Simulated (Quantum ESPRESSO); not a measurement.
# NiTe2 (Melonite): magnetism against biaxial strain

How does biaxial strain change the magnetic state of NiTe2 (Melonite)?

Program: Quantum ESPRESSO 7.5. Level of theory: PBE with U = 6 eV on Ni d (ortho-atomic projectors); plane waves with GBRV 1.5 PBE potentials, no spin-orbit coupling. Results are calculated unless marked as measured.

The database entry behind the starting cell differs from later determinations by our own check (c about 0.7 % long), so it need not match the best structure at ambient conditions.

### Step 1. Set-up

It takes space group P-3m1 (No. 164, trigonal). The conventional cell has a = 3.861 Å, b = 3.861 Å, c = 5.297 Å, α = 90.00°, β = 90.00°, γ = 120.00°. Nearest to Ni lie 6 Te at 2.59 Å. Te has 3 Ni at 2.59 Å nearest. Farther neighbours and most contacts between anions are not listed.

As a file:

```cif
data_structure
_symmetry_space_group_name_H-M 'P 1'
_symmetry_Int_Tables_number 1
_cell_length_a 3.8610
_cell_length_b 3.8610
_cell_length_c 5.2970
_cell_angle_alpha 90.000
_cell_angle_beta 90.000
_cell_angle_gamma 120.000
_cell_volume 68.38
loop_
_atom_site_label
_atom_site_type_symbol
_atom_site_fract_x
_atom_site_fract_y
_atom_site_fract_z
_atom_site_occupancy
Ni1 Ni 0.00000 0.00000 0.00000 1
Te2 Te 0.33333 0.66667 0.25000 1
Te3 Te 0.66667 0.33333 0.75000 1
```

The cell comes from the Crystallography Open Database.

### Step 2. Biaxial 0.96, ferro +

Lengths in the Cartesian xy plane scale by the factor; z is kept. Atoms keep their fractional places. Seeded atoms are those given a starting moment.

Contents of pw.in:

```
&CONTROL
  calculation = 'scf'
  prefix = 'pwscf'
  outdir = './tmp'
  pseudo_dir = './pseudo'
  disk_io = 'nowf'
  tprnfor = .true.
  tstress = .true.
/
&SYSTEM
  ibrav = 0
  celldm(1) = 8
  nat = 3
  ntyp = 2
  ecutwfc = 40
  ecutrho = 280
  nbnd = 23
  occupations = 'smearing'
  smearing = 'fd'
  degauss = 0.00367493
  nspin = 2
  starting_magnetization(1) = 0.1111
  starting_magnetization(2) = 0
/
&ELECTRONS
  conv_thr = 6d-09
  electron_maxstep = 150
  mixing_beta = 0.3
/
ATOMIC_SPECIES
Ni     58.6934 ni_pbe_v1.4.uspp.F.UPF
Te    127.6000 te_pbe_v1.uspp.F.UPF
CELL_PARAMETERS alat
   0.8755479080616    0.0000000000000    0.0000000000000
  -0.4377739540308    0.7582467306090    0.0000000000000
   0.0000000000000    0.0000000000000    1.2512349102678
ATOMIC_POSITIONS crystal
Ni      0.0000000000    0.0000000000    0.0000000000
Te      0.3333333333    0.6666666667    0.2500000000
Te      0.6666666667    0.3333333333    0.7500000000
K_POINTS automatic
6 6 6 0 0 0
HUBBARD {ortho-atomic}
U Ni-3d 6.0000
```

Command:

```
> OMP_NUM_THREADS=1 mpirun -n 2 pw.x -nk 2 -in pw.in > pw.out
```

The log of the run:

```text
Program PWSCF v.7.5 starts

     Message from routine setup:
     using ibrav=0 with symmetry is DISCOURAGED, use correct ibrav instead

     K-points division:     npool     =       2
     Subspace diagonalization in iterative solution of the eigenvalue problem:

     bravais-lattice index     =            0
     lattice parameter (alat)  =       8.0000  a.u.
     unit-cell volume          =     425.3038 (a.u.)^3
     number of atoms/cell      =            3
     number of atomic types    =            2
     number of electrons       =        30.00
     number of Kohn-Sham states=           23
     kinetic-energy cutoff     =      40.0000  Ry
     charge density cutoff     =     280.0000  Ry
     scf convergence threshold =      6.0E-09
     mixing beta               =       0.3000
     number of iterations used =            8  plain     mixing
     Exchange-correlation= SLA  PW   PBE  PBE
                           (   1   4   3   4   0   0   0)
     Hubbard projectors: ortho-atomic
     Hubbard parameters of DFT+U (Dudarev formulation) in eV:
     U(Ni-3d) =  6.0000

     Internal variables: lda_plus_u =T, lda_plus_u_kind = 0

     Internal variables: orbital_resolved =F, hub_pot_fix =F, apply_U = F

     celldm(1)=   8.000000  celldm(2)=   0.000000  celldm(3)=   0.000000
     celldm(4)=   0.000000  celldm(5)=   0.000000  celldm(6)=   0.000000

     crystal axes: (cart. coord. in units of alat)
               a(1) = (   0.875548   0.000000   0.000000 )
               a(2) = (  -0.437774   0.758247   0.000000 )
               a(3) = (   0.000000   0.000000   1.251235 )

     reciprocal axes: (cart. coord. in units 2 pi/alat)
               b(1) = (  1.142142  0.659416 -0.000000 )
               b(2) = (  0.000000  1.318832  0.000000 )
               b(3) = (  0.000000 -0.000000  0.799210 )

     PseudoPot. # 1 for Ni read from file:
     ni_pbe_v1.4.uspp.F.UPF
     Pseudo is Ultrasoft + core correction, Zval = 18.0

     PseudoPot. # 2 for Te read from file:
     te_pbe_v1.uspp.F.UPF
     Pseudo is Ultrasoft + core correction, Zval =  6.0

     atomic species   valence    mass     pseudopotential
     Ni               18.00    58.69340     Ni( 1.00)
     Te                6.00   127.60000     Te( 1.00)

     Starting magnetic structure
     atomic species   magnetization
     Ni              0.111
     Te              0.000

     12 Sym. Ops., with inversion, found

   Cartesian axes

     site n.     atom                  positions (alat units)
         1        Ni     tau(   1) = (   0.0000000   0.0000000   0.0000000  )
         2        Te     tau(   2) = (  -0.0000000   0.5054978   0.3128087  )
         3        Te     tau(   3) = (   0.4377740   0.2527489   0.9384262  )

     number of k points=    34  Fermi-Dirac smearing, width (Ry)=  0.0037
                       cart. coord. in units 2pi/alat
        k(    1) = (   0.0000000   0.0000000   0.0000000), wk =   0.0046296
        k(    2) = (   0.0000000   0.0000000   0.1332017), wk =   0.0092593
        k(    3) = (   0.0000000   0.0000000   0.2664035), wk =   0.0092593
        k(    4) = (   0.0000000   0.0000000  -0.3996052), wk =   0.0046296
        k(    5) = (   0.0000000   0.2198053   0.0000000), wk =   0.0277778
        [... 29 further k-points ...]

     Dense  grid:    33671 G-vectors     FFT dimensions: (  40,  40,  54)

     Smooth grid:    14531 G-vectors     FFT dimensions: (  30,  30,  45)

     Check: negative core charge=   -0.000002
     Generating pointlists ...
     new r_m :   0.2452 (alat units)  1.9617 (a.u.) for type    1
     new r_m :   0.2452 (alat units)  1.9617 (a.u.) for type    2

     Initial potential from superposition of free atoms

     starting charge      27.9996, renormalised to      30.0000

     STARTING HUBBARD OCCUPATIONS:

     =================== HUBBARD OCCUPATIONS ===================
     ------------------------ ATOM    1 ------------------------
     Tr[ns(  1)] (up, down, total) =   5.00000  3.00000  8.00000
     Atomic magnetic moment for atom   1 =   2.00000
     [... lines left out ...]
     Number of occupied Hubbard levels =    8.0000

     Atomic wfc used for Hubbard projectors are orthogonalized

     Starting wfcs are   21 randomized atomic wfcs +    2 random wfcs

     Self-consistent Calculation

     iteration #  1     ecut=    40.00 Ry     beta= 0.30
     Davidson diagonalization with overlap
     ethr =  1.00E-02,  avg # of iterations =  6.0

     =================== HUBBARD OCCUPATIONS ===================
     ------------------------ ATOM    1 ------------------------
     Tr[ns(  1)] (up, down, total) =   2.21953  0.61509  2.83462
     Atomic magnetic moment for atom   1 =   1.60444
     [... lines left out ...]
     Number of occupied Hubbard levels =    2.8346

     total energy              =    -383.83806556 Ry
     estimated scf accuracy    <      35.26493264 Ry

     total magnetization       =     1.58 Bohr mag/cell
     absolute magnetization    =     1.84 Bohr mag/cell

     iteration #  2     ecut=    40.00 Ry     beta= 0.30
     Davidson diagonalization with overlap
     ethr =  1.00E-02,  avg # of iterations =  3.0

     total energy              =    -395.14545418 Ry
     estimated scf accuracy    <      21.11038419 Ry

     total magnetization       =     0.04 Bohr mag/cell
     absolute magnetization    =     0.15 Bohr mag/cell

     [... further iterations left out ...]

     iteration # 24     ecut=    40.00 Ry     beta= 0.30
     Davidson diagonalization with overlap
     ethr =  6.25E-11,  avg # of iterations =  2.5

     total energy              =    -396.09212412 Ry
     estimated scf accuracy    <       0.00000004 Ry

     total magnetization       =    -0.00 Bohr mag/cell
     absolute magnetization    =     0.00 Bohr mag/cell

     iteration # 25     ecut=    40.00 Ry     beta= 0.30
     Davidson diagonalization with overlap
     ethr =  6.25E-11,  avg # of iterations =  1.6

     Magnetic moment per site  (integrated on atomic sphere of radius R)
     atom   1 (R=0.245)  charge= 16.9862  magn=  0.0000
     atom   2 (R=0.245)  charge=  2.6243  magn=  0.0000
     atom   3 (R=0.245)  charge=  2.6243  magn=  0.0000

     End of self-consistent calculation

     =================== HUBBARD OCCUPATIONS ===================
     ------------------------ ATOM    1 ------------------------
     Tr[ns(  1)] (up, down, total) =   4.45928  4.45923  8.91850
     Atomic magnetic moment for atom   1 =   0.00005
     [... lines left out ...]
     Number of occupied Hubbard levels =    8.9185

     [... lines left out ...]
     the Fermi energy is    10.8050 ev

!    total energy              =    -396.09212432 Ry
     estimated scf accuracy    <          4.9E-10 Ry
     smearing contrib. (-TS)   =      -0.00070010 Ry
     internal energy E=F+TS    =    -396.09142422 Ry

     The total energy is F=E-TS. E is the sum of the following terms:
     one-electron contribution =    -342.81760581 Ry
     hartree contribution      =     186.51524792 Ry
     xc contribution           =     -64.80948960 Ry
     ewald contribution        =    -175.17546561 Ry
     Hubbard energy            =       0.19588889 Ry

     total magnetization       =     0.00 Bohr mag/cell
     absolute magnetization    =     0.00 Bohr mag/cell

     convergence has been achieved in  25 iterations

     Forces acting on atoms (cartesian axes, Ry/au):

     atom    1 type  1   force =    -0.00000000    0.00000000    0.00000000
     atom    2 type  2   force =     0.00000000    0.00000000    0.02332233
     atom    3 type  2   force =    -0.00000000   -0.00000000   -0.02332233

     Total force =     0.032983     Total SCF correction =     0.000021

     Computing stress (Cartesian axis) and pressure

          total   stress  (Ry/bohr**3)                   (kbar)     P=       90.58
   0.00074424   0.00000000   0.00000000          109.48        0.00        0.00
  -0.00000000   0.00074424   0.00000000           -0.00      109.48        0.00
  -0.00000000  -0.00000000   0.00035886           -0.00       -0.00       52.79

=------------------------------------------------------------------------------=
   JOB DONE.
=------------------------------------------------------------------------------=
```

The job ended after 66 s (2 MPI ranks of Intel Xeon Platinum 8259CL at 2.50GHz (Skylake/Cascade Lake), shared host; peak memory 0.35 GiB; 2.2 min of CPU time).

The spin moment in the atom's sphere vanishes on all atoms.

Read from the output:

```yaml
smearing_term_ts: 0.009525 eV
pressure: 9.059 GPa
magnetization: 0 μB
absolute_magnetization: 0 μB
final_state: non-magnetic
```

### Step 3. Biaxial 0.96, antiferro q=(0,0,1/2) +-

The wavevector q is in fractions of the reciprocal vectors of the crystal's primitive cell, as the cells of these inputs are built from it; moments change sign between cells as cos(2π q·R).

Contents of pw.in:

```
&CONTROL
  calculation = 'scf'
  prefix = 'pwscf'
  outdir = './tmp'
  pseudo_dir = './pseudo'
  disk_io = 'nowf'
  tprnfor = .true.
  tstress = .true.
/
&SYSTEM
  ibrav = 0
  celldm(1) = 8
  nat = 6
  ntyp = 3
  ecutwfc = 40
  ecutrho = 280
  nbnd = 40
  occupations = 'smearing'
  smearing = 'fd'
  degauss = 0.00367493
  nspin = 2
  starting_magnetization(1) = 0.1111
  starting_magnetization(2) = -0.1111
  starting_magnetization(3) = 0
/
&ELECTRONS
  conv_thr = 1.2d-08
  electron_maxstep = 150
  mixing_beta = 0.3
/
ATOMIC_SPECIES
Ni1    58.6934 ni_pbe_v1.4.uspp.F.UPF
Ni2    58.6934 ni_pbe_v1.4.uspp.F.UPF
Te    127.6000 te_pbe_v1.uspp.F.UPF
CELL_PARAMETERS alat
   0.8755479080616    0.0000000000000    0.0000000000000
  -0.4377739540308    0.7582467306090    0.0000000000000
   0.0000000000000    0.0000000000000    2.5024698205357
ATOMIC_POSITIONS crystal
Ni1     0.0000000000    0.0000000000    0.0000000000
Ni2     0.0000000000    0.0000000000    0.5000000000
Te      0.3333333333    0.6666666667    0.1250000000
Te      0.3333333333    0.6666666667    0.6250000000
Te      0.6666666667    0.3333333333    0.3750000000
Te      0.6666666667    0.3333333333    0.8750000000
K_POINTS automatic
6 6 3 0 0 0
HUBBARD {ortho-atomic}
U Ni1-3d 6.0000
U Ni2-3d 6.0000
```

The log of the run:

```text
     [... lines left out ...]
Program PWSCF v.7.5 starts
     [... lines left out ...]
     number of atoms/cell      =            6
     [... lines left out ...]
     number of electrons       =        60.00
     number of Kohn-Sham states=           40
     kinetic-energy cutoff     =      40.0000  Ry
     charge density cutoff     =     280.0000  Ry
     scf convergence threshold =      1.2E-08
     [... lines left out ...]
     12 Sym. Ops., with inversion, found
     [... lines left out ...]
     number of k points=    17  Fermi-Dirac smearing, width (Ry)=  0.0037
     [... lines left out ...]
     iteration # 23     ecut=    40.00 Ry     beta= 0.30
     [... lines left out ...]
     Magnetic moment per site  (integrated on atomic sphere of radius R)
     atom   1 (R=0.245)  charge= 16.9862  magn= -0.0002
     atom   2 (R=0.245)  charge= 16.9862  magn= -0.0006
     atom   3 (R=0.245)  charge=  2.6243  magn=  0.0000
     atom   4 (R=0.245)  charge=  2.6243  magn=  0.0001
     atom   5 (R=0.245)  charge=  2.6243  magn=  0.0001
     atom   6 (R=0.245)  charge=  2.6243  magn=  0.0000
     [... lines left out ...]
     Tr[ns(  1)] (up, down, total) =   4.45915  4.45935  8.91850
     [... lines left out ...]
     Tr[ns(  2)] (up, down, total) =   4.45893  4.45956  8.91849
     [... lines left out ...]
     the Fermi energy is    10.8050 ev
!    total energy              =    -792.18424863 Ry
     estimated scf accuracy    <          5.7E-09 Ry
     smearing contrib. (-TS)   =      -0.00140022 Ry
     [... lines left out ...]
     total magnetization       =    -0.00 Bohr mag/cell
     absolute magnetization    =     0.00 Bohr mag/cell
     convergence has been achieved in  23 iterations
     [... lines left out ...]
     Total force =     0.046644     Total SCF correction =     0.000055
     [... lines left out ...]
          total   stress  (Ry/bohr**3)                   (kbar)     P=       90.34
     [... lines left out ...]
```

Run time: 2.3 min. Hardware: 2 MPI ranks; peak memory 0.51 GiB.

Spin moment in the atom's sphere by atom:

```tsv
atom	spin moment in the atom's sphere (μB)
Ni1	-0.0002
Ni2	-0.0006
Te3	0.0000
Te4	0.0001
Te5	0.0001
Te6	0.0000
```

Numbers from this step:

```
smearing term TS       : 0.01905 eV
pressure               : 9.034 GPa
magnetization          : 0 μB
absolute magnetization : 0 μB
final state            : non-magnetic
```

### Step 4. Biaxial 0.96, no spin polarisation

Contents of pw.in:

```
&CONTROL
  calculation = 'scf'
  prefix = 'pwscf'
  outdir = './tmp'
  pseudo_dir = './pseudo'
  disk_io = 'nowf'
  tprnfor = .true.
  tstress = .true.
/
&SYSTEM
  ibrav = 0
  celldm(1) = 8
  nat = 3
  ntyp = 2
  ecutwfc = 40
  ecutrho = 280
  nbnd = 22
  occupations = 'smearing'
  smearing = 'fd'
  degauss = 0.00367493
/
&ELECTRONS
  conv_thr = 6d-09
  electron_maxstep = 150
  mixing_beta = 0.3
/
ATOMIC_SPECIES
Ni     58.6934 ni_pbe_v1.4.uspp.F.UPF
Te    127.6000 te_pbe_v1.uspp.F.UPF
CELL_PARAMETERS alat
   0.8755479080616    0.0000000000000    0.0000000000000
  -0.4377739540308    0.7582467306090    0.0000000000000
   0.0000000000000    0.0000000000000    1.2512349102678
ATOMIC_POSITIONS crystal
Ni      0.0000000000    0.0000000000    0.0000000000
Te      0.3333333333    0.6666666667    0.2500000000
Te      0.6666666667    0.3333333333    0.7500000000
K_POINTS automatic
6 6 6 0 0 0
HUBBARD {ortho-atomic}
U Ni-3d 6.0000
```

The log of the run:

```text
     [... lines left out ...]
Program PWSCF v.7.5 starts
     [... lines left out ...]
     number of atoms/cell      =            3
     [... lines left out ...]
     number of electrons       =        30.00
     number of Kohn-Sham states=           22
     kinetic-energy cutoff     =      40.0000  Ry
     charge density cutoff     =     280.0000  Ry
     scf convergence threshold =      6.0E-09
     [... lines left out ...]
     12 Sym. Ops., with inversion, found
     [... lines left out ...]
     number of k points=    34  Fermi-Dirac smearing, width (Ry)=  0.0037
     [... lines left out ...]
     iteration # 16     ecut=    40.00 Ry     beta= 0.30
     [... lines left out ...]
     Tr[ns(  1)] =   8.91852
     [... lines left out ...]
     the Fermi energy is    10.8050 ev
!    total energy              =    -396.09212802 Ry
     estimated scf accuracy    <          7.0E-10 Ry
     smearing contrib. (-TS)   =      -0.00070006 Ry
     [... lines left out ...]
     convergence has been achieved in  16 iterations
     [... lines left out ...]
     Total force =     0.032980     Total SCF correction =     0.000036
     [... lines left out ...]
          total   stress  (Ry/bohr**3)                   (kbar)     P=       90.63
     [... lines left out ...]
```

Elapsed: 26 s, on 2 MPI ranks; peak memory 0.23 GiB; 52 s of CPU time.

Numbers from this step:

- smearing term TS: 0.009525 eV
- pressure: 9.063 GPa
- final state: non-magnetic (no spin polarisation)

[end of part 1 of 2]

[Logs and program files are shortened in this print: banners, set-up blocks, solver, clock and traceback lines can be left out without a mark of their own.]

[Logs are printed without paths, hosts, clocks, repeated set-up lines and the standing remarks that a program may print on its own settings, such as how far it seeks lower states.]

[Hosts, paths, dates, database ids (printed as entryN), source tags and the programs' standing remarks are cut or masked in the printed files.]

[Where a cell is said to come from a database of computed structures, the database is the Materials Project.]
